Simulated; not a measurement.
# One crystal, many levels of theory: BN (P6_3/mmc), part 2 of 2

What gap does each level of theory give for BN (P6_3/mmc), and in what time?

Density functionals, hybrids and G0W0, plane waves, PAW. Known limits of the many-body steps: finite bands, screening cutoff and k mesh; no spin-orbit coupling in G0W0.

So far. Step 6 (PBE0 on the 6×6×2 mesh): Over mesh and listed points the gap is 6.303 eV, from k = (0.300, 0.300, 0.000) to k = (0.500, 0.000, 0.000). The least direct gap found is 6.826 eV, at k = (0.333, 0.333, 0.500). On the 6×6×2 mesh alone the same run gives 6.351 eV, so that mesh misses an edge of PBE0: 6.351 − 6.303 = +0.048 eV. PBE0 against HSE06: 6.303 − 5.558 = +0.745 eV, with the same mesh, files and cutoff, and both edges at the same k points.

The database entry behind the starting cell differs from later determinations by our own check (about 0.3 % short, minor phase), so it need not match the best structure at ambient conditions.

In doubt: masses and optical values from hybrid runs of this build are listed as unsure (step 9), which bears on the screening that GW takes from such a start.

**8. G0W0@PBE, 9×9×2 mesh, 230 empty bands, screening to 200 eV**

G0W0 replaces the xc potential by a self-energy built once from the orbitals of the start. Levels are corrected in the window of bands that the input names, at points of the mesh.

This step: G0W0 on PBE, plane waves, PAW.

Contents of input.yaml:

```yaml
crystal:
  lattice:
    - [2.49824, 0.0, 0.0]
    - [-1.24912, 2.1635393048, 0.0]
    - [0.0, 0.0, 6.6357]
  atoms:
    - { symbol: B, position: [0.3333333333, 0.6666666667, 0.25] }
    - { symbol: B, position: [0.6666666667, 0.3333333333, 0.75] }
    - { symbol: "N", position: [0.3333333333, 0.6666666667, 0.75] }
    - { symbol: "N", position: [0.6666666667, 0.3333333333, 0.25] }
kpoints:
  mp_grid: { grid: [9, 9, 2] }
hamiltonian:
  xc: pbe
scf:
  occupations: { method: fixed }
gw:
  n_empty_bands: 230
  ecut_chi: 200.0
  qp_bands: [v2, c2]
  qp_kpoints: band_edges
  screening: { model: contour_deformation }
```

Launch:

```console
> dft run input.yaml --threads 2 --pin off --max-ram 92160MiB --backend cuda --events-out ev --progress --plain --runs-dir out --devices 1 --max-vram 13GiB  # rebuilt from the run's record
```

Numbers of over 12 decimals in the logs are rounded to 6 here.

The program printed:

```text
GPUs: using 1 of 1 available (devices: 1).
[...]
GPU FFT provider: cuFFT
GPU libraries: cuBLAS 13.8.2, cuFFT 12.4.0, cuSOLVER 12.3.4
Crystal: 4 atoms, lattice volume = 35.866 Å³
Basis set: ecut = 420 eV, 689 PW (Γ)
Bands: 12, of which v1, the nominal top of the filled ones, is band 8 counted from 1 (7 counted from 0)
Symmetry: 24 space group operations
[...]
k-points: 24 of 162
[...]
1    10     12.4367    -6.3642    -4.5540   -11.4058  0.8126    12.9271    12.9244  root
[...]
23     7      4.7935   -20.6259     2.3886   -17.2111  0.7810     3.7555     3.7673  root
    23     8      4.7935   -20.6259     2.3886   -17.2111  0.7810     3.7555     3.7673  root
    23     9      9.4569    -6.1903    -4.6552   -11.5679  0.8097    10.1847    10.1793  root
    23    10      9.4569    -6.1903    -4.6552   -11.5679  0.8097    10.1847    10.1793  root
[key lines of the parts left out:]
SCF converged after 6 iterations
Free energy (F): -1084.801081 eV
Fermi energy:    4.793511 eV
```

Elapsed: 17 s, on 1 × NVIDIA H100 80GB HBM3 (shared by 6 runs) with 2 threads of AMD EPYC 7R13 (Zen 3), shared host; peak memory 1.3 GiB; 22 s of CPU time.

This step gave:

- bands summed: 238
- RPA ε∞ on this mesh (eigenvalues): 2.531, 4.531, 4.531
- plane waves in the screening matrix: 225
- G0W0 gap over the corrected points: 6.066 eV
- k of the valence top: 0.3333, 0.3333, -0.5
- k of the conduction bottom: 0.1111, 0.4444, 0
- starting gap on the mesh: 4.413 eV
- Z at the valence top: 0.7810
- Z at the conduction bottom: 0.8177
- least direct G0W0 gap over the corrected points: 6.398 eV

Over 12 of 24 irreducible mesh points the G0W0 gap is 6.066 eV, from k = (0.333, 0.333, -0.500) to k = (0.111, 0.444, 0.000). The PBE gap of this run on the mesh is 4.413 eV. The two states that bound the G0W0 gap lie that far apart at the start, so the correction of the gap is 6.066 − 4.413 = +1.653 eV.

**9. G0W0@HSE06, 9×9×2 mesh, 107 empty bands, screening to 120 eV**

This step: G0W0 on HSE06, plane waves, PAW.

Edit input.yaml of step 8 so:

```diff
@@ -13,3 +13,3 @@
 hamiltonian:
-  xc: pbe
+  xc: hse06
 scf:
@@ -17,4 +17,4 @@
 gw:
-  n_empty_bands: 230
-  ecut_chi: 200.0
+  n_empty_bands: 107
+  ecut_chi: 120
   qp_bands: [v2, c2]
```

The program printed:

```text
GPUs: using 1 of 1 available (devices: 1).
[...]
GPU FFT provider: cuFFT
GPU libraries: cuBLAS 13.8.2, cuFFT 12.4.0, cuSOLVER 12.3.4
Crystal: 4 atoms, lattice volume = 35.866 Å³
Basis set: ecut = 420 eV, 689 PW (Γ)
Bands: 12, of which v1, the nominal top of the filled ones, is band 8 counted from 1 (7 counted from 0)
Symmetry: 24 space group operations
[...]
k-points: 24 of 162
[...]
1     9     12.9837    -5.9976    -4.0936   -10.4387  0.8423    13.3322    13.3312  root
     1    10     12.9837    -5.9976    -4.0936   -10.4387  0.8423    13.3322    13.3312  root
[...]
23     7      3.9790   -20.6922     2.4279   -17.9303  0.8151     3.6443     3.6451  root
    23     8      3.9790   -20.6922     2.4279   -17.9303  0.8151     3.6443     3.6451  root
    23     9     10.0530    -5.9249    -4.2862   -10.7410  0.8383    10.5848    10.5828  root
    23    10     10.0530    -5.9249    -4.2862   -10.7410  0.8383    10.5848    10.5828  root
[key lines of the parts left out:]
Free energy (F): -1085.039689 eV
Fermi energy:    3.979045 eV
```

Elapsed: 27 s, on 1 × NVIDIA H100 80GB HBM3 (shared by 6 runs) with 2 threads; peak memory 1.4 GiB.

Numbers from this step:

| Quantity | Value |
| --- | --- |
| bands summed | 115 |
| RPA ε∞ on this mesh (eigenvalues) | 2.319, 3.771, 3.771 |
| plane waves in the screening matrix | 107 |
| G0W0 gap over the corrected points | 6.546 eV |
| k of the valence top | 0.3333, 0.3333, -0.5 |
| k of the conduction bottom | 0.1111, 0.4444, 0 |
| starting gap on the mesh | 5.746 eV |
| Z at the valence top | 0.8151 |
| Z at the conduction bottom | 0.8455 |
| least direct G0W0 gap over the corrected points | 6.893 eV |

Over 12 of 24 irreducible mesh points the G0W0 gap is 6.546 eV, from k = (0.333, 0.333, -0.500) to k = (0.111, 0.444, 0.000). The HSE06 gap of this run on the mesh is 5.746 eV. The two states that bound the G0W0 gap lie that far apart at the start, so the correction of the gap is 6.546 − 5.746 = +0.800 eV. G0W0@HSE06 against G0W0@PBE with 115 bands (a further run, in the table below): 6.546 − 5.919 = +0.627 eV, with the same mesh, files and cutoffs, and both edges at the same k points.

**10. G0W0@LDA, 9×9×2 mesh, 107 empty bands, screening to 120 eV**

This step: G0W0 on LDA, plane waves, PAW.

Edit input.yaml of step 9 so:

```diff
@@ -13,3 +13,3 @@
 hamiltonian:
-  xc: hse06
+  xc: lda
 scf:
```

The program printed:

```text
GPUs: using 1 of 1 available (devices: 1).
[...]
GPU FFT provider: cuFFT
GPU libraries: cuBLAS 13.8.2, cuFFT 12.4.0, cuSOLVER 12.3.4
Crystal: 4 atoms, lattice volume = 35.866 Å³
Basis set: ecut = 420 eV, 689 PW (Γ)
Bands: 12, of which v1, the nominal top of the filled ones, is band 8 counted from 1 (7 counted from 0)
Symmetry: 24 space group operations
[...]
k-points: 24 of 162
[...]
1    10     11.8790    -6.3617    -4.5261   -11.8797  0.8113    12.8839    12.8709  root
[...]
23     7      4.5062   -20.4995     2.5423   -17.3541  0.7823     3.8994     3.9032  root
    23     8      4.5062   -20.4995     2.5423   -17.3541  0.7823     3.8994     3.9032  root
    23     9      9.0290    -6.2219    -4.6448   -11.9757  0.8081    10.1516    10.1380  root
    23    10      9.0290    -6.2219    -4.6448   -11.9757  0.8081    10.1516    10.1380  root
[key lines of the parts left out:]
SCF converged after 6 iterations
Free energy (F): -1052.687576 eV
Fermi energy:    4.506240 eV
```

It took 8.9 s on 1 × NVIDIA H100 80GB HBM3 (shared by 6 runs) with 2 threads; peak memory 1.1 GiB; 10 s of CPU time.

This step gave:

* bands summed: 115
* RPA ε∞ on this mesh (eigenvalues): 2.638, 4.702, 4.702
* plane waves in the screening matrix: 107
* G0W0 gap over the corrected points: 5.870 eV
* k of the valence top: 0.3333, 0.3333, -0.5
* k of the conduction bottom: 0.1111, 0.4444, 0
* starting gap on the mesh: 4.230 eV
* Z at the valence top: 0.7823
* Z at the conduction bottom: 0.8166
* least direct G0W0 gap over the corrected points: 6.207 eV

Over 12 of 24 irreducible mesh points the G0W0 gap is 5.870 eV, from k = (0.333, 0.333, -0.500) to k = (0.111, 0.444, 0.000). The LDA gap of this run on the mesh is 4.230 eV. The two states that bound the G0W0 gap lie that far apart at the start, so the correction of the gap is 5.870 − 4.230 = +1.640 eV. G0W0@LDA against G0W0@HSE06 with 115 bands: 5.870 − 6.546 = −0.676 eV, with the same mesh, files and cutoffs, and both edges at the same k points.

**11. Gap and time by level**

Each gap is the least one over the points named; times are wall times on shared hosts, not benchmarks. A G0W0 time includes the run's own self-consistent start. Runs with listed points see these and the mesh alone, so an edge that moves elsewhere is missed. Rows marked * are further runs, not shown as steps, whose inputs differ from the G0W0 step on the same start in the columns given; solver thresholds can differ too. Symmetry makes (0.500, 0.000, 0.000) and (0.000, -0.500, 0.000) one point.

```
     level     mesh       files, cutoff  bands summed, screening                            points  gap (eV)             valence top       conduction bottom  least direct gap (eV)   time
       LDA  12×12×4  soft_2 PAW, 420 eV                        -            mesh and listed points     4.055   (0.300, 0.300, 0.000)   (0.500, 0.000, 0.000)                  4.523    3 s
    PBEsol  12×12×4  soft_2 PAW, 420 eV                        -            mesh and listed points     4.145   (0.300, 0.300, 0.000)   (0.500, 0.000, 0.000)                  4.603    3 s
       PBE  12×12×4  soft_2 PAW, 420 eV                        -                     mesh and path     4.252   (0.300, 0.300, 0.000)   (0.500, 0.000, 0.000)                  4.664  7.5 s
     HSE06    6×6×2  soft_2 PAW, 420 eV                        -            mesh and listed points     5.558   (0.300, 0.300, 0.000)   (0.500, 0.000, 0.000)                  6.073   11 s
      PBE0    6×6×2  soft_2 PAW, 420 eV                        -            mesh and listed points     6.303   (0.300, 0.300, 0.000)   (0.500, 0.000, 0.000)                  6.826  9.2 s
  DDH-PBE0    6×6×2  soft_2 PAW, 420 eV                        -            mesh and listed points     6.273   (0.300, 0.300, 0.000)   (0.500, 0.000, 0.000)                  6.795   11 s
 G0W0@PBE*    9×9×2  soft_2 PAW, 420 eV                45, 60 eV  13 of 24 irreducible mesh points     5.827  (0.333, 0.333, -0.500)   (0.111, 0.444, 0.000)                  6.179  9.5 s
 G0W0@PBE*    9×9×2  soft_2 PAW, 420 eV              115, 120 eV  12 of 24 irreducible mesh points     5.919  (0.333, 0.333, -0.500)   (0.111, 0.444, 0.000)                  6.258   15 s
  G0W0@PBE    9×9×2  soft_2 PAW, 420 eV              238, 200 eV  12 of 24 irreducible mesh points     6.066  (0.333, 0.333, -0.500)   (0.111, 0.444, 0.000)                  6.398   17 s
 G0W0@PBE*    6×6×2  soft_2 PAW, 420 eV              115, 120 eV   9 of 14 irreducible mesh points     5.786  (0.333, 0.333, -0.500)  (0.000, -0.500, 0.000)                  6.269  6.7 s
G0W0@HSE06    9×9×2  soft_2 PAW, 420 eV              115, 120 eV  12 of 24 irreducible mesh points     6.546  (0.333, 0.333, -0.500)   (0.111, 0.444, 0.000)                  6.893   27 s
  G0W0@LDA    9×9×2  soft_2 PAW, 420 eV              115, 120 eV  12 of 24 irreducible mesh points     5.870  (0.333, 0.333, -0.500)   (0.111, 0.444, 0.000)                  6.207  8.9 s
```

**12. Summary of results**

```json
{
  "LDA, over mesh and listed points": "4.055 eV",
  "PBEsol, over mesh and listed points": "4.145 eV",
  "PBE, over mesh and path": "4.252 eV",
  "HSE06, over mesh and listed points": "5.558 eV",
  "PBE0, over mesh and listed points": "6.303 eV",
  "DDH-PBE0, over mesh and listed points": "6.273 eV",
  "G0W0@PBE (238 bands, 9×9×2), over 12 of 24 irreducible mesh points": "6.066 eV",
  "G0W0@HSE06, over 12 of 24 irreducible mesh points": "6.546 eV",
  "G0W0@LDA, over 12 of 24 irreducible mesh points": "5.870 eV",
  "known limits": "finite bands, screening cutoff and k mesh; no spin-orbit coupling in G0W0"
}
```

What this shows: The rows run from 4.055 eV (LDA) to 6.546 eV (G0W0@HSE06). They differ in mesh, bands and screening cutoff of G0W0 and the points over which the gap was sought as well as in level, so only pairs that share these are like for like. PBEsol against LDA: 4.145 − 4.055 = +0.090 eV, with the same mesh, files and cutoff, and both edges at the same k points. PBE against PBEsol: 4.252 − 4.145 = +0.107 eV, with the same mesh, files and cutoff, and both edges at the same k points. PBE0 against HSE06: 6.303 − 5.558 = +0.745 eV, with the same mesh, files and cutoff, and both edges at the same k points. DDH-PBE0 against PBE0: 6.273 − 6.303 = −0.030 eV, with the same mesh, files and cutoff, and both edges at the same k points. G0W0@HSE06 against G0W0@PBE with 115 bands: 6.546 − 5.919 = +0.627 eV, with the same mesh, files and cutoffs, and both edges at the same k points. G0W0@LDA against G0W0@HSE06 with 115 bands: 5.870 − 6.546 = −0.676 eV, with the same mesh, files and cutoffs, and both edges at the same k points. The dielectric-dependent hybrid took 0.246 of exact exchange, against 0.25 in PBE0. G0W0@PBE (238 bands, 9×9×2) moves the gap of its own start on the mesh by 6.066 − 4.413 = +1.653 eV, between the same two levels. Over mesh and path, PBE puts the valence top at k = (0.300, 0.300, 0.000) and conduction bottom at k = (0.500, 0.000, 0.000), where no G0W0 correction was computed. The G0W0 gap over the whole zone is therefore not known from this run; at its settings it can only be equal to or under the 6.066 eV found, and no correction is carried over from another point. For the start itself the gap is 4.252 eV over mesh and path and 4.413 eV on the mesh of the G0W0 run, in runs that differ in mesh (12×12×4 and 9×9×2). G0W0@HSE06 moves the gap of its own start on the mesh by 6.546 − 5.746 = +0.800 eV, between the same two levels. Over mesh and listed points, HSE06 puts the valence top at k = (0.300, 0.300, 0.000) and conduction bottom at k = (0.500, 0.000, 0.000), where no G0W0 correction was computed. The G0W0 gap over the whole zone is therefore not known from this run; at its settings it can only be equal to or under the 6.546 eV found, and no correction is carried over from another point. For the start itself the gap is 5.558 eV over mesh and listed points and 5.746 eV on the mesh of the G0W0 run, in runs that differ in mesh (6×6×2 and 9×9×2). G0W0@LDA moves the gap of its own start on the mesh by 5.870 − 4.230 = +1.640 eV, between the same two levels. Over mesh and listed points, LDA puts the valence top at k = (0.300, 0.300, 0.000) and conduction bottom at k = (0.500, 0.000, 0.000), where no G0W0 correction was computed. The G0W0 gap over the whole zone is therefore not known from this run; at its settings it can only be equal to or under the 5.870 eV found, and no correction is carried over from another point. For the start itself the gap is 4.055 eV over mesh and listed points and 4.230 eV on the mesh of the G0W0 run, in runs that differ in mesh (12×12×4 and 9×9×2). For G0W0@PBE: from 45 bands and 60 eV to 238 bands and 200 eV the gap moves by 6.066 − 5.827 = +0.239 eV (rung by rung 5.827, 5.919, 6.066 eV); bands and screening cutoff rise together, so their parts are not told apart. A line in one over the bands through the two highest rungs gives 6.066 + (6.066 − 5.919) × 115 / (238 − 115) = 6.203 eV, and through the pair below 5.919 + (5.919 − 5.827) × 45 / (115 − 45) = 5.978 eV. The two differ by 0.225 eV, not under the 0.030 eV asked, so the law does not hold well over these rungs and the limit is not known. The other G0W0 rows are shown at one basis each (115 bands), so their distance from the limit is not known here. With the 6×6×2 mesh in place of the 9×9×2 mesh and all else as in the G0W0@PBE row with 115 bands, the gap differs by 5.786 − 5.919 = −0.133 eV, and that of the start by 4.295 − 4.413 = −0.118 eV; an edge lies at another k point, so this need not be the shift of one pair of states. The G0W0 runs are scalar-relativistic. G0W0@PBE runs of this series with other atomic data on the same mesh, not shown as steps, give 5.916 eV (hard PAW, 870 eV, 115 bands, screening to 120 eV; the table's row with the same empty bands and screening cutoff has 5.919 eV); where bands and cutoffs differ too, the part of the files is not isolated.

[Paths, hosts, dates, memory and timing lines, banners, echoed tables and standing remarks are left out of the program output.]

[Logs are printed without paths, hosts, clocks, repeated set-up lines and the standing remarks that a program may print on its own settings, such as how far it seeks lower states.]

[Runs of the session that timed out or met a known fault of the program may be left out.]

[Cells called generated may have been cut or substituted from an entry of the Crystallography Open Database or the Materials Project.]

[Hosts, paths, dates, database ids (printed as entryN), source tags and the programs' standing remarks are cut or masked in the printed files.]

[Where an RPA ε∞ is given, it is that of the G0W0 mesh and is not shown converged in it. Names of k-points follow the symmetry that the program found, which can be lower than the space group named. Band edges on a path are those of the sampled points; other points can move an edge, and change direct to indirect where valleys lie close.]

[Hybrid gaps are those of their k-mesh and are not shown converged in it.]
